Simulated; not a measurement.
# Magnetic state of TiCo from several starts

Wanted: the moments of TiCo and the energy of each order that was tried.

Main program and level: unnamed code; PBEsol; plane-wave spin-polarised DFT, collinear, PAW, self-consistent single point; PAW set soft_1.

### Step 1. Starting point

Symmetry: Pm-3m, No. 221, cubic system. Conventional cell: a = 2.986 Å, b = 2.986 Å, c = 2.986 Å, α = 90.00°, β = 90.00°, γ = 90.00°. Ti has 8 Co at 2.59 Å nearest. Co has 8 Ti at 2.59 Å nearest. Farther neighbours are not listed.

### Step 2. Start 1: ferro +

The first start has every moment pointing the same way.

The input, input.yaml:

```yaml
crystal:
  lattice:
    - [2.98611099, 0.0, 0.0]
    - [0.0, 2.98611099, 0.0]
    - [0.0, 0.0, 2.98611099]
  atoms:
    - { symbol: Ti, position: [0.0, 0.0, 0.0] }
    - { symbol: Co, position: [0.5, 0.5, 0.5], spin: 2.0 }
magnetization:
  spin_polarized: true
kpoints:
  mp_grid: { grid: [14, 14, 14] }
hamiltonian:
  xc: pbesol
  pseudopotentials: { kind: paw, paw: { folder: soft_1 }, xc_functional: pbe }
scf:
  occupations: { method: fermi_dirac, width: 0.1 }
  lower_state_search: "off"
checkpoint:
  write: ground.run
  compress: false
  write_wavefunctions: false
  write_every: 100000
```

Run with:

```bash
$ dft run input.yaml --threads 4 --pin off --max-ram 8192MiB --backend cpu --events-out ev --progress --plain --runs-dir out
```

Numbers of over 12 decimals in the logs are rounded to 6 here.

Output:

```text
Engine: dft, aarch64-unknown-linux-gnu
Pseudopotentials: kind: paw
Pseudopotential: Ti, paw, valence charge 12, recommended cutoff 420 eV (normal), soft_1/Ti.paw
Pseudopotential: Co, paw, valence charge 17, recommended cutoff 420 eV (normal), soft_1/Co.paw
Functional definition: PBEsol
  exchange = pbesol_x
  correlation = pbesol_c
Crystal: 2 atoms, lattice volume = 26.627 Å³
Basis set: ecut = 420 eV, 485 PW (Γ)
Bands: 20, of which v1, the nominal top of the filled ones, is band 15 counted from 1 (14 counted from 0)
Symmetry: 48 space group operations
Space group: Pm-3m (ITA 221), of the structure as read, at distance tolerance 3.0e-5 Å
Magnetic group: BNS 221.92 (UNI 1594), of the structure as read, at distance tolerance 3.0e-5 Å
k-points: 120 of 2744
Non-local potential: Ti, projectors of the file, l = 0: 3, l = 1: 2, l = 2: 3, l = 3: 1
Non-local potential: Co, projectors of the file, l = 0: 3, l = 1: 2, l = 2: 3, l = 3: 1
PAW form: soft (Blöchl's): semilocal exchange-correlation on the pseudo side does not see the compensation charge
PAW frozen core: Ti, regenerated for the run's functional, and the local potential with it (the file was generated under x = pbe(κ = 0.804, μ = 0.219515), c = pbe(β = 0.066725))
PAW frozen core: Co, regenerated for the run's functional, and the local potential with it (the file was generated under x = pbe(κ = 0.804, μ = 0.219515), c = pbe(β = 0.066725))
PAW one-centre angular grid: Ti, 590 points (default); XC on 64 Gauss nodes
PAW one-centre angular grid: Co, 590 points (default); XC on 64 Gauss nodes
Initial density: superposition of atomic densities (chi_scale 0.1, normalization cell)
Starting moments: Σ|m| = 2 μB on 1 of 2 sites
Initial wavefunctions: pseudopotential atomic-orbital guess
Functional: x = pbesol(κ = 0.804, μ = 0.123457), c = pbesol(β = 0.046)
SCF iter   1: F=—  HF=-7568.455820 eV  |F-HF|=—  |Δ(HF+E_count)|=         —  Δρ=1.62e-1 (↑6.51e-2 ↓1.62e-1)  dr2=8.91e0  dr2_m=2.04e0  M=0.687 μB ∫|m|=0.932 μB  β_m=0.30  ethr=3.10e-3  ⟨swp⟩=4.1  Hψ=18006  notcnv=0
preconditioner: auto → none  [metal: Δε(μ)=0.006 eV  Ē_g=5.766 eV  σ=0.100 eV  W_gap=0.01  n_scr=6 (ndim 8)  ℏωp=25.9 eV  f_vac=0.000  D(μ)=1.43/eV (n_scr^D=18)  sad-step TF]
SCF iter   2: F=—  HF=-7568.119747 eV  |F-HF|=—  |Δ(HF+E_count)|=   3.36e-1  Δρ=1.03e-1 (↑1.03e-1 ↓5.08e-2)  dr2=3.85e0  dr2_m=2.64e-1  M=0.935 μB ∫|m|=1.420 μB  β_m=0.30  ethr=3.10e-3  ⟨swp⟩=2.9  Hψ=10182  notcnv=0
SCF iter   3: F=—  HF=-7567.754733 eV  |F-HF|=—  |Δ(HF+E_count)|=   3.65e-1  Δρ=7.99e-2 (↑2.12e-2 ↓7.99e-2)  dr2=1.57e0  dr2_m=4.90e-1  M=0.765 μB ∫|m|=1.065 μB  β_m=0.30  ethr=3.10e-3  ⟨swp⟩=2.3  Hψ=9521  notcnv=0
SCF iter   4: F=—  HF=-7567.688316 eV  |F-HF|=—  |Δ(HF+E_count)|=   6.64e-2  Δρ=2.38e-2 (↑2.38e-2 ↓2.18e-2)  dr2=2.30e-2  dr2_m=1.15e-1  M=0.858 μB ∫|m|=1.186 μB  β_m=0.30  ethr=3.10e-3  ⟨swp⟩=2.0  Hψ=7512  notcnv=0
SCF iter   5: F=—  HF=-7567.718012 eV  |F-HF|=—  |Δ(HF+E_count)|=   2.97e-2  Δρ=3.80e-2 (↑1.36e-2 ↓3.80e-2)  dr2=2.89e-1  dr2_m=1.36e-1  M=0.785 μB ∫|m|=1.078 μB  β_m=0.30  ethr=7.92e-5  ⟨swp⟩=2.4  Hψ=8961  notcnv=0
SCF iter   6: F=—  HF=-7567.708667 eV  |F-HF|=—  |Δ(HF+E_count)|=   9.35e-3  Δρ=1.57e-2 (↑1.57e-2 ↓1.03e-2)  dr2=1.24e-2  dr2_m=4.03e-2  M=0.821 μB ∫|m|=1.126 μB  β_m=1.00  ethr=7.92e-5  ⟨swp⟩=2.0  Hψ=8647  notcnv=0
SCF iter   7: F=—  HF=-7567.711772 eV  |F-HF|=—  |Δ(HF+E_count)|=   3.11e-3  Δρ=2.73e-3 (↑2.73e-3 ↓2.69e-3)  dr2=3.98e-5  dr2_m=1.76e-3  M=0.792 μB ∫|m|=1.100 μB  β_m=0.30  ethr=4.29e-5  ⟨swp⟩=2.0  Hψ=5587  notcnv=0
SCF iter   8: F=—  HF=-7567.716133 eV  |F-HF|=—  |Δ(HF+E_count)|=   4.36e-3  Δρ=3.94e-3 (↑3.94e-3 ↓1.94e-3)  dr2=1.21e-3  dr2_m=2.07e-3  M=0.788 μB ∫|m|=1.086 μB  β_m=0.30  ethr=1.37e-7  ⟨swp⟩=2.0  Hψ=8645  notcnv=0
Mixer restart at iter 8: flushing history
spin-set hold released at iteration 8 (site moments contracting): the magnetisation degrees of freedom join the quasi-Newton model from the next iteration; the mixer history was flushed
SCF iter   9: F=—  HF=-7567.719714 eV  |F-HF|=—  |Δ(HF+E_count)|=   3.58e-3  Δρ=1.00e-2 (↑1.37e-3 ↓1.00e-2)  dr2=2.40e-2  dr2_m=6.59e-3  M=0.763 μB ∫|m|=1.046 μB  β_m=0.62  ethr=1.37e-7  ⟨swp⟩=2.8  Hψ=9263  notcnv=0  recentre
SCF iter  10: F=—  HF=-7567.720897 eV  |F-HF|=—  |Δ(HF+E_count)|=   1.18e-3  Δρ=5.59e-3 (↑5.59e-3 ↓7.11e-4)  dr2=6.24e-3  dr2_m=2.27e-3  M=0.777 μB ∫|m|=1.052 μB  β_m=0.28  ethr=1.37e-7  ⟨swp⟩=3.0  Hψ=9953  notcnv=0
SCF iter  11: F=—  HF=-7567.722142 eV  |F-HF|=—  |Δ(HF+E_count)|=   1.24e-3  Δρ=5.63e-3 (↑1.93e-3 ↓5.63e-3)  dr2=3.21e-3  dr2_m=3.46e-3  M=0.752 μB ∫|m|=1.002 μB  β_m=0.48  ethr=1.37e-7  ⟨swp⟩=2.4  Hψ=9570  notcnv=0
SCF iter  12: F=—  HF=-7567.723437 eV  |F-HF|=—  |Δ(HF+E_count)|=   1.29e-3  Δρ=3.59e-3 (↑2.23e-3 ↓3.59e-3)  dr2=3.51e-3  dr2_m=1.59e-3  M=0.736 μB ∫|m|=0.959 μB  β_m=0.48  ethr=1.37e-7  ⟨swp⟩=2.7  Hψ=9699  notcnv=0
SCF iter  13: F=—  HF=-7567.723543 eV  |F-HF|=—  |Δ(HF+E_count)|=   1.07e-4  Δρ=1.03e-3 (↑6.19e-4 ↓1.03e-3)  dr2=1.16e-4  dr2_m=1.54e-4  M=0.719 μB ∫|m|=0.911 μB  β_m=0.74  ethr=1.37e-7  ⟨swp⟩=2.9  Hψ=9569  notcnv=0
SCF iter  14: F=—  HF=-7567.723661 eV  |F-HF|=—  |Δ(HF+E_count)|=   1.18e-4  Δρ=5.52e-4 (↑2.12e-4 ↓5.52e-4)  dr2=4.24e-5  dr2_m=3.24e-5  M=0.707 μB ∫|m|=0.887 μB  β_m=0.87  ethr=1.37e-7  ⟨swp⟩=2.5  Hψ=8964  notcnv=0
SCF iter  15: F=—  HF=-7567.723700 eV  |F-HF|=—  |Δ(HF+E_count)|=   3.84e-5  Δρ=1.12e-4 (↑9.99e-5 ↓1.12e-4)  dr2=6.29e-6  dr2_m=1.16e-6  M=0.695 μB ∫|m|=0.868 μB  β_m=0.94  ethr=1.37e-7  ⟨swp⟩=2.1  Hψ=6673  notcnv=0
SCF iter  16: F=—  HF=-7567.723700 eV  |F-HF|=—  |Δ(HF+E_count)|=   5.39e-7  Δρ=6.89e-5 (↑8.97e-6 ↓6.89e-5)  dr2=1.10e-6  dr2_m=2.95e-7  M=0.694 μB ∫|m|=0.867 μB  β_m=0.97  ethr=2.17e-8  ⟨swp⟩=1.6  Hψ=5422  notcnv=0
SCF iter  17: F=—  HF=-7567.723700 eV  |F-HF|=—  |Δ(HF+E_count)|=   1.22e-7  Δρ=1.79e-5 (↑1.79e-5 ↓9.53e-6)  dr2=1.31e-7  dr2_m=1.00e-8  M=0.694 μB ∫|m|=0.868 μB  β_m=0.91  ethr=3.80e-9  ⟨swp⟩=1.5  Hψ=5614  notcnv=0
SCF iter  18: F=-7567.723700 eV  HF=-7567.723700 eV  |F-HF|=8.13e-9  |Δ(HF+E_count)|=   7.71e-9  Δρ=4.88e-6 (↑4.88e-6 ↓2.60e-6)  dr2=8.43e-9  dr2_m=1.19e-9  M=0.694 μB ∫|m|=0.869 μB  ethr=3.45e-10  ⟨swp⟩=2.0  Hψ=9147  notcnv=0
SCF 1 converged in 18 iterations: F = -7567.723700 eV  dr2 = 8.43e-9
  greatest PAW one-centre occupation: 1.001 electrons in one spin orbital (limit 2), on the Co atom at site 1 (counted from 0), in its partial waves of l = 1
SCF converged after 18 iterations
Magnetization: 0.6937 μB (14.8469 up, 14.1531 down)
Absolute magnetization: 0.8704 μB (∫|ρ↑−ρ↓|, with the PAW one-centre terms)
Spin contamination: 0.0582 ħ² per cell (⟨S²⟩ above its minimum at these occupations)
Per-site moments (μB) at R_I (Å): [(-0.031024, 1.066745), (0.776967, 1.066745)]
Free energy (F): -7567.723700 eV
Harris-Foulkes:  -7567.723700 eV  (|F-HF|=8.13e-9)
Internal energy: -7567.651331 eV  (E = F + TS)
E sigma→0 (E₀):  -7567.687516 eV
Entropy (-TS):   -0.072370 eV (-36.185 meV/atom)
Fermi energy:    16.417076 eV
--- Per-component energies (eV) ---
  E_band       = -407.403776
  E_kinetic    = 573.883648
  E_local      = -3761.577521  (includes V_loc(G=0)·N_el)
  E_nonlocal   = 496.653811
  E_hartree    = 1637.100549
  E_xc         = -207.724276
  E_vxc        = -264.471276  (∫ρ·V_xc dr)
  E_paw        = -2555.265802  (= ΣΔE_a)
  E_vpaw       = -726.088140  (= ΣTr[D̂ρ^β])
  E_aug_tail   = -0.000103  (compensation charges beyond the density's cutoff)
  E_ewald      = -3751.049440
  E_core_change = 0.327804  (= ΣΔE_core)
  E_smearing   = -0.072370  (= −TS)
  E_closure    = 0.000000  (closes the sum)
  Σ components = -7567.723700   (vs F -7567.723700, Δ=0.00e0)
```

Elapsed: 4 s, on 4 threads of Arm Neoverse V1, shared host; peak memory 0.41 GiB; 12 s of CPU time.

Site moment by atom:

```csv
atom,site moment (μB)
Ti1,-0.031
Co2,0.777
```

The run ends ferromagnetic, with moments up to 0.777 μB.

### Step 3. Start 2: antiferro q=(1/2,1/2,1/2) +−

Wavevectors q are in fractions of the reciprocal vectors of the first cell as typed.

Opposed moments come next; the k mesh has the same density, so that energies compare.

This order needs a doubled cell of 4 atoms.

input.yaml, the sections that differ from step 2:

```yaml
crystal:
  lattice:
    - [5.97222198, 0.0, 0.0]
    - [2.98611099, 2.98611099, 0.0]
    - [2.98611099, 0.0, 2.98611099]
  atoms:
    - { symbol: Ti, position: [0.0, 0.0, 0.0] }
    - { symbol: Ti, position: [0.5, 0.0, 0.0] }
    - { symbol: Co, position: [0.75, 0.5, 0.5], spin: 2.0 }
    - { symbol: Co, position: [0.25, 0.5, 0.5], spin: -2.0 }
kpoints:
  mp_grid: { grid: [7, 14, 14] }
# magnetization, hamiltonian, scf, checkpoint: as in step 2
```

Output:

```text
[...]
Crystal: 4 atoms, lattice volume = 53.253 Å³
Basis set: ecut = 420 eV, 1037 PW (Γ)
Bands: 38, of which v1, the nominal top of the filled ones, is band 29 counted from 1 (28 counted from 0)
[... 1 set-up line as in the run before ...]
[...]
k-points: 60 of 1372
[...]
Starting moments: Σ|m| = 4 μB on 2 of 4 sites
Starting magnetic order: antiferromagnet; a translation exchanges its spin sublattices: spin-degenerate at every k-point
[...]
SCF iter   1: F=—  HF=-15136.932200 eV  |F-HF|=—  |Δ(HF+E_count)|=         —  Δρ=1.26e-1 (↑1.26e-1 ↓1.26e-1)  dr2=1.87e1  dr2_m=4.18e0  M=0.000 μB ∫|m|=1.636 μB  β_m=0.30  ethr=3.10e-3  ⟨swp⟩=4.2  Hψ=7126  notcnv=0
[...]
spin=Collinear: Kerker preconditioning applied to the charge; magnetization (m = ρ↑ − ρ↓) channel mixes plain (no charge-response kernel on spin).
SCF iter   2: F=—  HF=-15136.237253 eV  |F-HF|=—  |Δ(HF+E_count)|=   6.95e-1  Δρ=8.63e-2 (↑8.63e-2 ↓8.63e-2)  dr2=8.90e0  dr2_m=5.62e-1  M=0.000 μB ∫|m|=2.367 μB  β_m=0.30  ethr=3.10e-3  ⟨swp⟩=3.6  Hψ=4911  notcnv=0  defer=13
[...]
SCF iter  20: F=-15135.419547 eV  HF=-15135.419547 eV  |F-HF|=6.55e-11  |Δ(HF+E_count)|=   1.19e-7  Δρ=4.88e-7 (↑4.88e-7 ↓4.88e-7)  dr2=1.89e-10  dr2_m=8.35e-11  M=0.000 μB ∫|m|=0.811 μB  ethr=8.62e-11  ⟨swp⟩=1.2  Hψ=6865  notcnv=0
SCF 1 converged in 20 iterations: F = -15135.419547 eV  dr2 = 1.89e-10
[...]
SCF converged after 20 iterations
Magnetization: 0.0000 μB (29.0000 up, 29.0000 down)
Absolute magnetization: 0.8155 μB (∫|ρ↑−ρ↓|, with the PAW one-centre terms)
[...]
Per-site moments (μB) at R_I (Å): [(-5.687514666672034e-17, 1.066745), (5.687514666672032e-17, 1.066745), (0.381293, 1.066745), (-0.381293, 1.066745)]
Free energy (F): -15135.419547 eV
[...]
Internal energy: -15135.251534 eV  (E = F + TS)
E sigma→0 (E₀):  -15135.335541 eV
Entropy (-TS):   -0.168013 eV (-42.003 meV/atom)
Fermi energy:    16.387346 eV
[...]
```

Elapsed: 4 s, on 4 threads; peak memory 0.51 GiB; 15 s of CPU time.

Site moment by atom:

```csv
atom,site moment (μB)
Ti1,0.000
Ti2,0.000
Co3,0.381
Co4,-0.381
```

The run ends antiferromagnetic, with moments up to 0.381 μB, 6.96 meV an atom above the first run in free energy.

### Step 4. Start 3: antiferro q=(0,0,1/2) +−

The density is converged from the given moments; the state reached depends on that start.

The cell is doubled to 4 atoms to hold this order.

This run holds the same structure in another cell (a 5.972 → 2.986 Å, b 4.223 → 2.986 Å, c 4.223 → 5.972 Å, α 60.0 → 90.0°, β 45.0 → 90.0°, γ 45.0 → 90.0°).

input.yaml, the sections that differ from step 3:

```yaml
crystal:
  lattice:
    - [2.98611099, 0.0, 0.0]
    - [0.0, 2.98611099, 0.0]
    - [0.0, 0.0, 5.97222198]
  atoms:
    - { symbol: Ti, position: [0.0, 0.0, 0.0] }
    - { symbol: Ti, position: [0.0, 0.0, 0.5] }
    - { symbol: Co, position: [0.5, 0.5, 0.25], spin: 2.0 }
    - { symbol: Co, position: [0.5, 0.5, 0.75], spin: -2.0 }
kpoints:
  mp_grid: { grid: [14, 14, 7] }
# magnetization, hamiltonian, scf, checkpoint: as in step 3
```

Output:

```text
[...]
Crystal: 4 atoms, lattice volume = 53.253 Å³
Basis set: ecut = 420 eV, 983 PW (Γ)
Bands: 38, of which v1, the nominal top of the filled ones, is band 29 counted from 1 (28 counted from 0)
Symmetry: 16 space group operations
[...]
k-points: 144 of 1372
[...]
Starting moments: Σ|m| = 4 μB on 2 of 4 sites
[...]
Absolute magnetization: 1.0434 μB (∫|ρ↑−ρ↓|, with the PAW one-centre terms)
[...]
Per-site moments (μB) at R_I (Å): [(-6.4530735260749435e-18, 1.066745), (3.968752461008222e-18, 1.066745), (0.487347, 1.066745), (-0.487347, 1.066745)]
Free energy (F): -15135.421246 eV
[...]
Internal energy: -15135.252234 eV  (E = F + TS)
E sigma→0 (E₀):  -15135.336740 eV
Entropy (-TS):   -0.169012 eV (-42.253 meV/atom)
Fermi energy:    16.401704 eV
[...]
[key lines of the parts left out:]
SCF converged after 19 iterations
Magnetization: 0.0000 μB (29.0000 up, 29.0000 down)
```

Wall time 7.5 s (4 threads); peak memory 0.64 GiB.

Site moment by atom:

```csv
atom,site moment (μB)
Ti1,0.000
Ti2,0.000
Co3,0.487
Co4,-0.487
```

The run ends antiferromagnetic, with moments up to 0.487 μB, 6.54 meV an atom above the first run in free energy.

### Step 5. Run 4 (antiferro q=(0,1/2,1/2) +−)

The density is converged from the given moments; the state reached depends on that start.

This order needs a doubled cell of 4 atoms.

This run holds the same structure in another cell (b 2.986 → 5.972 Å, c 5.972 → 4.223 Å, α 90.0 → 45.0°).

input.yaml, the sections that differ from step 4:

```yaml
crystal:
  lattice:
    - [2.98611099, 0.0, 0.0]
    - [0.0, 5.97222198, 0.0]
    - [0.0, 2.98611099, 2.98611099]
  atoms:
    - { symbol: Ti, position: [0.0, 0.0, 0.0] }
    - { symbol: Ti, position: [0.0, 0.5, 0.0] }
    - { symbol: Co, position: [0.5, 0.0, 0.5], spin: 2.0 }
    - { symbol: Co, position: [0.5, 0.5, 0.5], spin: -2.0 }
kpoints:
  mp_grid: { grid: [14, 7, 14] }
# magnetization, hamiltonian, scf, checkpoint: as in step 4
```

Output:

```text
[...]
Crystal: 4 atoms, lattice volume = 53.253 Å³
Basis set: ecut = 420 eV, 1021 PW (Γ)
Bands: 38, of which v1, the nominal top of the filled ones, is band 29 counted from 1 (28 counted from 0)
[... 1 set-up line as in the run before ...]
[...]
k-points: 160 of 1372
[...]
Starting moments: Σ|m| = 4 μB on 2 of 4 sites
[...]
Absolute magnetization: 0.9069 μB (∫|ρ↑−ρ↓|, with the PAW one-centre terms)
[...]
Per-site moments (μB) at R_I (Å): [(1.0218927788651536e-16, 1.066745), (-1.0218927788651536e-16, 1.066745), (0.410930, 1.066745), (-0.410930, 1.066745)]
Free energy (F): -15135.419475 eV
[...]
Internal energy: -15135.249008 eV  (E = F + TS)
E sigma→0 (E₀):  -15135.334241 eV
Entropy (-TS):   -0.170467 eV (-42.617 meV/atom)
Fermi energy:    16.394150 eV
[...]
[key lines of the parts left out:]
SCF converged after 22 iterations
Magnetization: 0.0000 μB (29.0000 up, 29.0000 down)
```

Wall time 9.9 s (4 threads); peak memory 0.68 GiB.

The run ends antiferromagnetic, with moments up to 0.411 μB, 6.98 meV an atom above the first run in free energy.

### Step 6. Ranking

Lowest of the starts tried; no proof of the ground state. Ranking, by row:

```csv
typed order,final state,order kept,energy over the lowest (meV an atom),energy (meV a magnetic atom),largest moment (μB),net moment (μB a cell),atoms
ferro +,ferromagnetic,yes,0,0,0.777,0.694,2
"antiferro q=(0,0,1/2) +-",antiferromagnetic,yes,6.539,13.08,0.487,0,4
"antiferro q=(1/2,1/2,1/2) +-",antiferromagnetic,yes,6.963,13.93,0.381,0,4
"antiferro q=(0,1/2,1/2) +-",antiferromagnetic,yes,6.982,13.96,0.411,0,4
```

### Step 7. Do the couplings give these energies?

Couplings from a run on the lowest state (constrained moments), the nearest shells, then any above a tenth of the largest J:

```csv
pair,distance (Å),mean J (meV),range within the shell (meV)
Co–Co,2.99,2.33,0
Co–Co,4.22,0.353,0
Co–Co,5.17,0.163,0
Co–Co,5.97,0.239,0
Co–Co,6.68,0.0619,0
Co–Co,7.31,-0.0135,0
Co–Co,8.45,0.0830,0
Co–Co,8.96,-0.123,0.61
```

With E = −Σ J e·e over ordered pairs, summed pair by pair out to 11.17 Å, the orders cost (meV a magnetic atom):

```csv
typed order,self-consistent,from the couplings
ferro +,0.0,0.0
"antiferro q=(0,0,1/2) +-",13.1,17.4
"antiferro q=(1/2,1/2,1/2) +-",13.9,26.1
"antiferro q=(0,1/2,1/2) +-",14.0,22.0
```

### Step 8. What came out

| Property | Result |
| --- | --- |
| lowest state found | ferromagnetic (typed ferro +) |
| largest site moment in that state | 0.777 μB |
| net moment a cell in that state | 0.69 μB |
| next state | antiferromagnetic, 13.1 meV a magnetic atom higher |

Of the runs that finished, the ferromagnetic state from the start «ferro +» lies lowest, with moments up to 0.777 μB, 13 meV a magnetic atom below the next, an antiferromagnetic state. The couplings rank the orders otherwise than the self-consistent runs; why was not tested. These are free energies at a smearing of 0.1 eV; extrapolated to zero width the step to the next state is 19.1 meV a magnetic atom.

What this leaves open: Only free energies at a smearing of 0.1 eV are compared; with states at the Fermi level the differences shift at zero width. Only 4 distinct end states were reached, which is no proof of the ground state: further patterns and wavevectors are not in the ranking. The cell is a computed entry of a database, at its computed volume; whether it is the phase that this substance takes at low temperature was not checked, so the results belong to this structure alone. The program's own search for lower states was off in the run that this rests on.

[Logs and program files are shortened in this print: banners, set-up blocks, solver, clock and traceback lines can be left out without a mark of their own.]

[Logs are printed without paths, hosts, clocks, repeated set-up lines and the standing remarks that a program may print on its own settings, such as how far it seeks lower states.]

[Hosts, paths, dates, database ids (printed as entryN), source tags and the programs' standing remarks are cut or masked in the printed files.]

[Where a cell is said to come from a database of computed structures, the database is the Materials Project.]
